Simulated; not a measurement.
# Localised basis functions on I-43d (COD entry) Si3N4, size series (28 atoms)

Wanted: errors and times of a linear-scaling basis for I-43d (COD entry) Si3N4, size series (28 atoms). A setting counts as converged where the r.m.s. difference of forces stays under 1 % of the r.m.s. force.

Method: Kohn-Sham DFT, PBE, PAW (set soft_2), plane waves.

Report form: the programs' logs are mostly left out.

## (1) Starting point

The cell holds 28 atoms: 12 Si and 16 N. Its edges and angles: a = 6.475 Å, b = 6.475 Å, c = 6.475 Å, α = 90.0°, β = 90.0°, γ = 90.0°. It derives from Si3N4 (I-43d, COD entry), repeated 1×1×1. I-43d (COD entry) Si3N4 (cell 6.475, 6.475, 6.475, 90, 90, 90), 1 x 1 x 1 conventional cells; every coordinate displaced by a Gaussian of 0.03 Å.

As a file:

```
Si N
1.0
     6.47470    0.00000    0.00000
     0.00000    6.47470    0.00000
     0.00000    0.00000    6.47470
Si N
12 16
Cartesian
  2.4133 3.2978 4.8792
  0.8016 3.2394 1.5994
  4.0642 6.4417 4.8637
  5.6720 6.4450 1.6454
  4.9331 2.4261 3.2374
  1.5989 0.8259 3.2498
  4.8123 4.0337 0.0451
  1.6051 5.6593 0.0359
  3.1839 4.8077 2.4262
  3.2655 1.6474 0.8224
  6.4673 4.8883 3.9878
  6.4616 1.6116 5.6666
  1.8177 1.8293 1.8536
  1.3886 4.6584 5.0722
  4.6198 5.0633 1.4246
  5.0452 1.4056 4.6692
  3.4558 3.4366 3.4660
  6.2609 3.0383 0.1665
  0.1811 6.2582 3.0560
  3.0814 0.1753 6.2750
  5.0359 5.0861 5.0832
  4.6625 1.4558 1.8490
  1.4507 1.8051 4.6247
  1.8310 4.7076 1.3841
  0.2017 0.1878 0.2168
  3.0109 6.2684 3.4174
  3.4280 3.0388 6.2349
  6.3302 3.4776 3.0330
```

## (2) Plane-wave single point

This run is the reference for what follows, at a cutoff of 420 eV.

input.yaml

```yaml
crystal:
  lattice:
    - [6.4747, 0.0, 0.0]
    - [0.0, 6.4747, 0.0]
    - [0.0, 0.0, 6.4747]
  atoms:
    - { symbol: Si, position: [0.37273, 0.50933, 0.75358] }
    - { symbol: Si, position: [0.1238, 0.50032, 0.24703] }
    - { symbol: Si, position: [0.62771, 0.99491, 0.75119] }
    - { symbol: Si, position: [0.87603, 0.99542, 0.25413] }
    [... 18 atom lines left out ...]
    - { symbol: "N", position: [0.22405, 0.27879, 0.71428] }
    - { symbol: "N", position: [0.28279, 0.72707, 0.21377] }
    - { symbol: "N", position: [0.03115, 0.02901, 0.03349] }
    - { symbol: "N", position: [0.46502, 0.96814, 0.52781] }
    - { symbol: "N", position: [0.52944, 0.46933, 0.96296] }
    - { symbol: "N", position: [0.97769, 0.53711, 0.46844] }
kpoints:
  mp_grid: { grid: [2, 2, 2] }
hamiltonian:
  xc: pbe
scf:
  occupations: { method: fixed }
output:
  forces: true
  stress: true
  populations: true
  dos:
    method: { smearing: { sigma: 0.15 } }
    de: 0.1
    projected: { site_lists: { "N": ["N"], Si: [Si] } }
  eigenvalues: true
  write_density: true
  write_potential: true
  volumetric_format: npy
```

Run with:

```
> dft run input.yaml --threads 4 --pin off --max-ram 8192MiB --backend cpu --events-out ev --progress --plain --runs-dir out
```

Wall time 6.9 s (4 threads of Arm Neoverse V2, shared host); peak memory 0.89 GiB.

The run gave:

```yaml
free_energy: -13799.9378 eV
free_energy_per_atom: -492.8549 eV/atom
scf_cycles: 6
pressure: 2.743 GPa
r_m_s_force_component: 0.96 eV/Å
longest_force: 3.18 eV/Å
fermi_energy: 9.468 eV
spacing_of_highest_filled_and_lowest_empty_level: 3.745 eV
spilling_of_the_projection: 0.01376
```

The r.m.s. force component of 0.96 eV/Å and the pressure of 2.7 GPa set the scale for the differences below.

## (3) Support functions low

The cell is solved in localised support functions. The level low gives here a grid of 36×36×36 points and a radius of 3.39 Å.

This step: Kohn-Sham DFT, PBE, PAW (set soft_2), localised support functions (low).

input.yaml, the sections that differ from step 2:

```yaml
scf:
  occupations: { method: fixed }
  eigensolver: { kind: { support_functions: { accuracy: low } } }
  max_iter: 150
output:
  forces: true
  eigenvalues: true
# crystal, kpoints, hamiltonian: as in step 2
```

Wall time 44 s (4 threads); peak memory 1 GiB.

The program notes that the band table was not solved further than the SCF left it and it switched symmetry off.

Keys that differ from the reference: support_functions.accuracy = "low" and scf.max_iter = 150.

Forces differ from the reference by 0.52 meV/Å r.m.s., 0.054 % of their size, well within a tolerance of 1 %; the energy by -2.9 meV/atom. It took 44 s and 9 cycles; the reference's time can't be set against it, since the two runs asked for unlike analyses.

## (4) Support functions medium

The level medium is asked for. Here it resolves to the same grid and radius as in the run with support functions low, so the basis is not new.

This step: Kohn-Sham DFT, PBE, PAW (set soft_2), localised support functions (medium).

input.yaml, the sections that differ from step 3:

```yaml
scf:
  occupations: { method: fixed }
  eigensolver: { kind: { support_functions: { accuracy: medium } } }
  max_iter: 150
# crystal, kpoints, hamiltonian, output: as in step 3
```

The job ended after 44 s (4 threads; peak memory 1 GiB; 2.4 min of CPU time).

Keys that differ from the reference: support_functions.accuracy = "medium" and scf.max_iter = 150.

Forces differ from the reference by 0.52 meV/Å r.m.s., 0.054 % of their size, well within a tolerance of 1 %; the energy by -2.9 meV/atom. It took 44 s and 9 cycles; the reference's time can't be set against it, since the two runs asked for unlike analyses.

## (5) Support functions high

With localised support functions most steps grow linearly with size, though the diagonalisation grows faster unless the density matrix is cut; this run measures error and cost at this size. The level high gives here a grid of 48×48×48 points and a radius of 4.05 Å.

This step: Kohn-Sham DFT, PBE, PAW (set soft_2), localised support functions (high).

input.yaml, the sections that differ from step 4:

```yaml
scf:
  occupations: { method: fixed }
  eigensolver: { kind: { support_functions: { accuracy: high } } }
  max_iter: 150
# crystal, kpoints, hamiltonian, output: as in step 4
```

Run time: 2.8 min. Hardware: 4 threads; peak memory 2.4 GiB.

Keys that differ from the reference: support_functions.accuracy = "high" and scf.max_iter = 150.

Forces differ from the reference by 0.28 meV/Å r.m.s., 0.029 % of their size, well within a tolerance of 1 %; the energy by -3.0 meV/atom. It took 2.8 min and 15 cycles; the reference's time can't be set against it, since the two runs asked for unlike analyses.

## (6) Support functions medium, radius 2.88 Å

The radius confines each support function; a larger one gives more freedom and more work per atom.

This step: Kohn-Sham DFT, PBE, PAW (set soft_2), localised support functions (medium).

input.yaml, the sections that differ from step 5:

```yaml
scf:
  occupations: { method: fixed }
  eigensolver: { kind: { support_functions: { accuracy: medium, radius: 2.88 } } }
  max_iter: 150
# crystal, kpoints, hamiltonian, output: as in step 5
```

It took 1.4 s on 4 threads; peak memory 0.16 GiB.

The program refuses radii under 3.22 Å for these atoms at this level.

## (7) Support functions medium, radius 3.28 Å

input.yaml, the sections that differ from step 6:

```yaml
scf:
  occupations: { method: fixed }
  eigensolver: { kind: { support_functions: { accuracy: medium, radius: 3.28 } } }
  max_iter: 150
# crystal, kpoints, hamiltonian, output: as in step 6
```

The job ended after 39 s (4 threads; peak memory 0.95 GiB).

Keys that differ from the reference: support_functions.accuracy = "medium", support_functions.radius = 3.28 and scf.max_iter = 150.

Forces differ from the reference by 0.58 meV/Å r.m.s., 0.061 % of their size, well within a tolerance of 1 %; the energy by -2.9 meV/atom. It took 39 s and 9 cycles; the reference's time can't be set against it, since the two runs asked for unlike analyses.

## (8) Support functions medium, radius 3.52 Å

input.yaml, the sections that differ from step 7:

```yaml
scf:
  occupations: { method: fixed }
  eigensolver: { kind: { support_functions: { accuracy: medium, radius: 3.52 } } }
  max_iter: 150
# crystal, kpoints, hamiltonian, output: as in step 7
```

Run time: 43 s. Hardware: 4 threads; peak memory 1.1 GiB.

Keys that differ from the reference: support_functions.accuracy = "medium", support_functions.radius = 3.52 and scf.max_iter = 150.

Forces differ from the reference by 0.35 meV/Å r.m.s., 0.037 % of their size, well within a tolerance of 1 %; the energy by -2.9 meV/atom. It took 43 s and 9 cycles; the reference's time can't be set against it, since the two runs asked for unlike analyses.

## (9) Support functions medium, radius 3.73 Å

input.yaml, the sections that differ from step 8:

```yaml
scf:
  occupations: { method: fixed }
  eigensolver: { kind: { support_functions: { accuracy: medium, radius: 3.73 } } }
  max_iter: 150
# crystal, kpoints, hamiltonian, output: as in step 8
```

Elapsed: 49 s, on 4 threads; peak memory 1.2 GiB.

Keys that differ from the reference: support_functions.accuracy = "medium", support_functions.radius = 3.73 and scf.max_iter = 150.

Forces differ from the reference by 0.26 meV/Å r.m.s., 0.028 % of their size, well within a tolerance of 1 %; the energy by -2.9 meV/atom. It took 49 s and 9 cycles; the reference's time can't be set against it, since the two runs asked for unlike analyses.

## (10) Support functions medium, radius 4.06 Å

input.yaml, the sections that differ from step 9:

```yaml
scf:
  occupations: { method: fixed }
  eigensolver: { kind: { support_functions: { accuracy: medium, radius: 4.06 } } }
  max_iter: 150
# crystal, kpoints, hamiltonian, output: as in step 9
```

The job ended after 61 s (4 threads; peak memory 1.4 GiB; 3.6 min of CPU time).

Keys that differ from the reference: support_functions.accuracy = "medium", support_functions.radius = 4.06 and scf.max_iter = 150.

Forces differ from the reference by 0.24 meV/Å r.m.s., 0.025 % of their size, well within a tolerance of 1 %; the energy by -2.9 meV/atom. It took 61 s and 9 cycles; the reference's time can't be set against it, since the two runs asked for unlike analyses.

## (11) Support functions medium, radius 4.57 Å

input.yaml, the sections that differ from step 10:

```yaml
scf:
  occupations: { method: fixed }
  eigensolver: { kind: { support_functions: { accuracy: medium, radius: 4.57 } } }
  max_iter: 150
# crystal, kpoints, hamiltonian, output: as in step 10
```

Elapsed: 90 s, on 4 threads; peak memory 1.8 GiB.

Keys that differ from the reference: support_functions.accuracy = "medium", support_functions.radius = 4.57 and scf.max_iter = 150.

Forces differ from the reference by 0.23 meV/Å r.m.s., 0.024 % of their size, well within a tolerance of 1 %; the energy by -2.9 meV/atom. It took 90 s and 9 cycles; the reference's time can't be set against it, since the two runs asked for unlike analyses.

## (12) A run with a doubtful setting

A doubtful change is made on purpose, to see how the program answers.

This step: Kohn-Sham DFT, PBE+U, PAW (set soft_2), plane waves.

input.yaml, the sections that differ from step 11:

```yaml
hamiltonian:
  xc: pbe
  hubbard: { sites: [{ species: Si, l: p, u_eff: 20.0 }] }
scf:
  occupations: { method: fixed }
  max_iter: 75
output:
  forces: true
# crystal, kpoints: as in step 11
```

Wall time 4.8 s (4 threads); peak memory 0.96 GiB.

The SCF closed, but on a changed input, so its numbers are not taken as the system's.

The fault in the input: an enormous U (hamiltonian.hubbard = {"sites": [{"species": "Si", "l": "p", "u_eff": 20.0}]}). The fix is to take out hamiltonian.hubbard.

Against the plane-wave single point:

| Quantity | Value |
| --- | --- |
| r.m.s. difference of force components | 100.2 meV/Å |
| longest difference of force vectors | 309.6 meV/Å |
| force difference over r.m.s. force | 10.44 % |

## (13) Another setting: scf.convergence.dr2_threshold = 1e-08

Changed here: scf.convergence.dr2_threshold = 1e-08.

This step: Kohn-Sham DFT, PBE, PAW (set soft_2), plane waves.

input.yaml, the sections that differ from step 12:

```yaml
hamiltonian:
  xc: pbe
scf:
  occupations: { method: fixed }
  convergence: { dr2_threshold: 1.0e-08 }
output:
  forces: true
  stress: true
  populations: intrinsic
  dos:
    method: { smearing: { sigma: 0.1 } }
    de: 0.1
    projected: { site_lists: { "N": ["N"], Si: [Si] } }
  eigenvalues: true
# crystal, kpoints: as in step 12
```

Wall time 5.5 s (4 threads); peak memory 0.89 GiB.

The program notes that the SCF threshold is loose for the stress.

Forces differ from the reference by 0.021 meV/Å r.m.s., 0.0022 % of their size, well within a tolerance of 1 %.

## (14) What each setting buys

Each row is set against the plane-wave reference (Kohn-Sham DFT, PBE, PAW (set soft_2), plane waves; r.m.s. force component 0.960 eV/Å). Energies are set beside the reference only for runs with its functional, potentials and electron count. Times are for 4 threads of Arm Neoverse V2, shared host. The reference's time includes the DOS, the stress and grids, which some other runs skip.

```
                                    run  Δ force, r.m.s. (meV/Å)  share of r.m.s. force (%)  Δ energy (meV/atom)  Δ pressure (GPa)  Δ gap (eV)  cycles     time  host memory (GiB)
                              reference                        -                          -                    -                 -           -       6    6.9 s               0.89
                  support functions low                    0.522                     0.0544                -2.93                 -     -3.0e-4       9     44 s                1.0
               support functions medium                    0.522                     0.0544                -2.93                 -     -3.0e-4       9     44 s                1.0
                 support functions high                    0.282                     0.0293                -2.96                 -     -1.0e-4      15  2.8 min                2.4
support functions medium, radius 3.28 Å                    0.583                     0.0607                -2.92                 -     -3.0e-4       9     39 s               0.95
support functions medium, radius 3.52 Å                    0.353                     0.0368                -2.93                 -     -2.0e-4       9     43 s                1.1
support functions medium, radius 3.73 Å                    0.264                     0.0275                -2.92                 -     -2.0e-4       9     49 s                1.2
support functions medium, radius 4.06 Å                    0.236                     0.0245                -2.92                 -     -2.0e-4       9     61 s                1.4
support functions medium, radius 4.57 Å                    0.233                     0.0243                -2.92                 -     -3.0e-4       9     90 s                1.8
  scf.convergence.dr2_threshold = 1e-08                    0.021                     0.0022                    0           -2.0e-4           0       7    5.5 s               0.89
```

## (15) The reference in detail

With the settings judged, the reference run is read for its physics.

Length of the force by element:

```
element  coordination  atoms  mean length of the force (eV/Å)  spread  least  most
      N           all     16                             1.28   0.702  0.485  2.91
     Si           all     12                             1.78   0.658  0.733  3.18
```

Löwdin charges by element (they lack the spilled electrons, 0.063 e an atom on average):

```
element  coordination  atoms  mean charge (e)  spread   least    most
      N           all     16           -0.948  0.0061  -0.963  -0.941
     Si           all     12             1.41    0.01    1.40    1.43
```

States in the cell by windows of 1 eV, zero at the Fermi level; the larger projections on atomic orbitals stand beside the total:

```
from (eV)  to (eV)  total   N p  Si p  Si s
      -14      -11    0.0   0.0   0.0   0.0
      -11      -10    0.2   0.1   0.0   0.1
      -10       -9    3.3   2.0   0.2   1.1
       -9       -8    9.8   5.7   1.3   2.2
       -8       -7    5.8   3.5   0.9   0.9
       -7       -6    8.8   5.7   2.2   0.5
       -6       -5   13.5   9.3   3.1   0.4
       -5       -4   14.6  10.9   2.9   0.3
       -4       -3   10.5   8.7   1.4   0.1
       -3       -2   11.5  10.0   0.8   0.1
       -2       -1    8.4   7.6   0.4   0.0
       -1        0    9.1   8.4   0.4   0.0
        0        1    0.4   0.4   0.0   0.0
        1        3    0.0   0.0   0.0   0.0
        3        4    1.5   0.1   0.8   0.1
        4        5    5.9   0.6   2.9   0.6
```

With fixed occupations the program's Fermi level is the highest filled level; weight inside the gap is the broadening of levels at its edges.

Between -19 and -14 eV lie 32 more states.

The levels nearest the highest filled one (over half full), pooled over k-points and spins:

```
level less the highest filled one (eV)  occupation
                               -0.0543           2
                                -0.047           2
                               -0.0464           2
                               -0.0255           2
                               -0.0129           2
                                     0           2
                                  3.75           0
                                  3.81           0
                                  3.84           0
                                  3.98           0
                                  4.00           0
                                  4.01           0
```

[end of part 1 of 2]

[Logs are printed without paths, hosts, clocks, repeated set-up lines and the standing remarks that a program may print on its own settings, such as how far it seeks lower states.]

[Hosts, paths, dates, database ids (printed as entryN), source tags and the programs' standing remarks are cut or masked in the printed files.]
